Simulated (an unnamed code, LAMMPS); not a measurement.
**What do other settings change for amorphous Ge (61 atoms)?**

Density of this cell: 5.38 g/cm³. The cell holds 61 atoms: 61 Ge. Its edges and angles: a = 11.099 Å, b = 11.099 Å, c = 11.099 Å, α = 90.0°, β = 90.0°, γ = 90.0°. 61 atoms (61 Ge) placed at random at 5.38 g/cm³, melted at 3500 K for 10 ps at fixed volume with the Tersoff potential (Tersoff, Phys. Rev. B 39, 5566 (1989)). Quenched from 3500 K to 100 K at 5 K/ps and fixed volume, held 5 ps, then minimised at fixed cell.

Geometry: as built.

Reference run: Kohn-Sham DFT, PBE, PAW (set soft_2), plane waves (unnamed code), cutoff 420 eV, Γ point, gaussian smearing of 0.025 eV.

```
r.m.s. force component                           : 0.2658 eV/Å
pressure                                         : 5.164 GPa
gap (highest filled to lowest empty level) : 0.1334 eV
SCF cycles                                       : 13
time                                             : 37 s on 4 threads of Arm Neoverse V1, shared host
```

Variants, in no order:
A. cutoff 200 eV
B. dispersion D3(BJ)+ATM
C. own harder PAW set (820 eV)
D. functional r2SCAN (500 eV)

**Question.** Rank the variants by how far their forces lie from the reference's, least first.

C, B, D, A.

```csv
variant,"Δ force, r.m.s. (meV/Å)",share of r.m.s. force (%)
C. own harder PAW set (820 eV),1.17,0.440
B. dispersion D3(BJ)+ATM,8.73,3.29
D. functional r2SCAN (500 eV),95.8,36.0
A. cutoff 200 eV,170,63.9
```

[Logs are printed without paths, hosts, clocks, repeated set-up lines and the standing remarks that a program may print on its own settings, such as how far it seeks lower states.]

[Hosts, paths, dates, database ids (printed as entryN), source tags and the programs' standing remarks are cut or masked in the printed files.]
